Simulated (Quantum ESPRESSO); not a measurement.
## Collinear magnetic orders of CaMn2As2 with Quantum ESPRESSO

Aim: find out which collinear order of CaMn2As2 costs least.

Main program and level: Quantum ESPRESSO 7.5; PBE; plane waves with GBRV 1.5 PBE potentials, no spin-orbit coupling.

Report form: the programs' logs are mostly left out.

## (1) The starting structure

It takes space group P-3m1 (No. 164, trigonal). Conventional cell: a = 4.000 Å, b = 4.000 Å, c = 6.996 Å, α = 90.00°, β = 90.00°, γ = 120.00°. Nearest to Ca lie 6 As at 2.99 Å. Nearest to Mn lie 4 As at 2.41 to 2.44 Å. Nearest to As lie 4 Mn at 2.41 to 2.44 Å and 3 Ca at 2.99 Å. Farther neighbours are not listed.

The cell comes from Materials Project 2023-11-01, a database of computed structures, and need not be the stable phase.

## (2) Run 1 (ferro ++)

The signs are those of the starting moments on the seeded atoms, the atoms that are given a moment.

pw.in

```
&CONTROL
  calculation = 'scf'
  prefix = 'pwscf'
  outdir = './tmp'
  pseudo_dir = './pseudo'
  disk_io = 'nowf'
  tprnfor = .true.
  tstress = .true.
/
&SYSTEM
  ibrav = 0
  celldm(1) = 8
  nat = 5
  ntyp = 3
  ecutwfc = 60
  ecutrho = 420
  nbnd = 38
  occupations = 'smearing'
  smearing = 'fd'
  degauss = 0.00073499
  nspin = 2
  starting_magnetization(1) = 0
  starting_magnetization(2) = 0.2333
  starting_magnetization(3) = 0
/
&ELECTRONS
  conv_thr = 1d-08
  electron_maxstep = 150
  mixing_beta = 0.3
/
ATOMIC_SPECIES
Ca     40.0780 ca_pbe_v1.uspp.F.UPF
Mn     54.9380 mn_pbe_v1.5.uspp.F.UPF
As     74.9216 as_pbe_v1.uspp.F.UPF
CELL_PARAMETERS alat
   0.9449428353769    0.0000000000000    0.0000000000000
  -0.4724714177002    0.8183445005569    0.0000000000000
   0.0000000000000    0.0000000000000    1.6524556556542
ATOMIC_POSITIONS crystal
Ca      0.0000000000    0.0000000000    0.0000000000
Mn      0.3333333300    0.6666666700    0.6158690000
Mn      0.6666666700    0.3333333300    0.3841310000
As      0.6666666700    0.3333333300    0.7290990000
As      0.3333333300    0.6666666700    0.2709010000
K_POINTS automatic
8 8 4 0 0 0
```

Launch:

```console
$ OMP_NUM_THREADS=1 mpirun -n 4 pw.x -nk 4 -in pw.in > pw.out
```

Wall time 1.7 min (4 MPI ranks of Intel Xeon Platinum 8488C (Sapphire Rapids), shared host); peak memory 0.99 GiB.

Spin moment in the atom's sphere by atom:

```
atom  spin moment in the atom's sphere (μB)
 Ca1                                  -0.01
 Mn2                                   2.53
 Mn3                                   2.53
 As4                                  -0.09
 As5                                  -0.09
```

Numbers from this step:

* smearing term TS: 0.001119 eV
* pressure: -0.2471 GPa
* magnetization: 5.211 μB
* absolute magnetization: 5.863 μB
* final state: ferromagnetic

## (3) Run 2 (antiferro +−)

pw.in: that of step 2 with these lines changed.

```diff
@@ -13,6 +13,6 @@
   nat = 5
-  ntyp = 3
+  ntyp = 4
   ecutwfc = 60
   ecutrho = 420
-  nbnd = 38
+  nbnd = 34
   occupations = 'smearing'
@@ -23,3 +23,4 @@
   starting_magnetization(2) = 0.2333
-  starting_magnetization(3) = 0
+  starting_magnetization(3) = -0.2333
+  starting_magnetization(4) = 0
 /
@@ -32,3 +33,4 @@
 Ca     40.0780 ca_pbe_v1.uspp.F.UPF
-Mn     54.9380 mn_pbe_v1.5.uspp.F.UPF
+Mn1    54.9380 mn_pbe_v1.5.uspp.F.UPF
+Mn2    54.9380 mn_pbe_v1.5.uspp.F.UPF
 As     74.9216 as_pbe_v1.uspp.F.UPF
@@ -40,4 +42,4 @@
 Ca      0.0000000000    0.0000000000    0.0000000000
-Mn      0.3333333300    0.6666666700    0.6158690000
-Mn      0.6666666700    0.3333333300    0.3841310000
+Mn1     0.3333333300    0.6666666700    0.6158690000
+Mn2     0.6666666700    0.3333333300    0.3841310000
 As      0.6666666700    0.3333333300    0.7290990000
```

It took 89 s on 4 MPI ranks; peak memory 0.98 GiB.

Spin moment in the atom's sphere by atom:

```
atom  spin moment in the atom's sphere (μB)
 Ca1                                   0.00
 Mn2                                   3.21
 Mn3                                  -3.21
 As4                                  -0.01
 As5                                   0.01
```

Read from the output:

```
smearing term TS       : 0.001668 eV
pressure               : 4.868 GPa
magnetization          : 0 μB
absolute magnetization : 7.401 μB
final state            : antiferromagnetic
```

## (4) Run 3 (no spin polarisation)

pw.in: that of step 3 with these lines changed.

```diff
@@ -13,3 +13,3 @@
   nat = 5
-  ntyp = 4
+  ntyp = 3
   ecutwfc = 60
@@ -20,7 +20,2 @@
   degauss = 0.00073499
-  nspin = 2
-  starting_magnetization(1) = 0
-  starting_magnetization(2) = 0.2333
-  starting_magnetization(3) = -0.2333
-  starting_magnetization(4) = 0
 /
@@ -33,4 +28,3 @@
 Ca     40.0780 ca_pbe_v1.uspp.F.UPF
-Mn1    54.9380 mn_pbe_v1.5.uspp.F.UPF
-Mn2    54.9380 mn_pbe_v1.5.uspp.F.UPF
+Mn     54.9380 mn_pbe_v1.5.uspp.F.UPF
 As     74.9216 as_pbe_v1.uspp.F.UPF
@@ -42,4 +36,4 @@
 Ca      0.0000000000    0.0000000000    0.0000000000
-Mn1     0.3333333300    0.6666666700    0.6158690000
-Mn2     0.6666666700    0.3333333300    0.3841310000
+Mn      0.3333333300    0.6666666700    0.6158690000
+Mn      0.6666666700    0.3333333300    0.3841310000
 As      0.6666666700    0.3333333300    0.7290990000
```

It took 41 s on 4 MPI ranks; peak memory 0.77 GiB; 2.7 min of CPU time.

Read from the output:

```yaml
smearing_term_ts: 0.005009 eV
pressure: -6.985 GPa
final_state: non-magnetic (no spin polarisation)
```

## (5) Energies of the orders

An order is kept where moments of 0.15 μB or more survive with the typed signs; meshes match where a doubled cell samples the same k points as the first cell.

Orders:

```
               start        final state  typed order kept  energy over the lowest (meV a seeded atom)  largest site moment (μB)  net moment (μB a cell of the first run)  mesh matched  CPU time (s)
            ferro ++      ferromagnetic               yes                                       215.2                     2.531                                    5.211           yes         408.6
        antiferro +-  antiferromagnetic               yes                                           0                     3.205                                        0           yes         356.2
no spin polarisation       non-magnetic                 -                                       711.3                         0                                        0           yes         161.5
```

## (6) Summary of results

```yaml
lowest_state_found: antiferromagnetic (from antiferro +-)
largest_site_moment: 3.21 μB
next_state_with_moments: ferromagnetic, 215 meV a seeded atom higher
state_without_moments: 711 meV a seeded atom higher
```

**Reading.** This is the lowest of 3 collinear or spinless starts, no proof of the ground state.

[Logs and program files are shortened in this print: banners, set-up blocks, solver, clock and traceback lines can be left out without a mark of their own.]

[Logs are printed without paths, hosts, clocks, repeated set-up lines and the standing remarks that a program may print on its own settings, such as how far it seeks lower states.]

[Hosts, paths, dates, database ids (printed as entryN), source tags and the programs' standing remarks are cut or masked in the printed files.]

[Where a cell is said to come from a database of computed structures, the database is the Materials Project.]
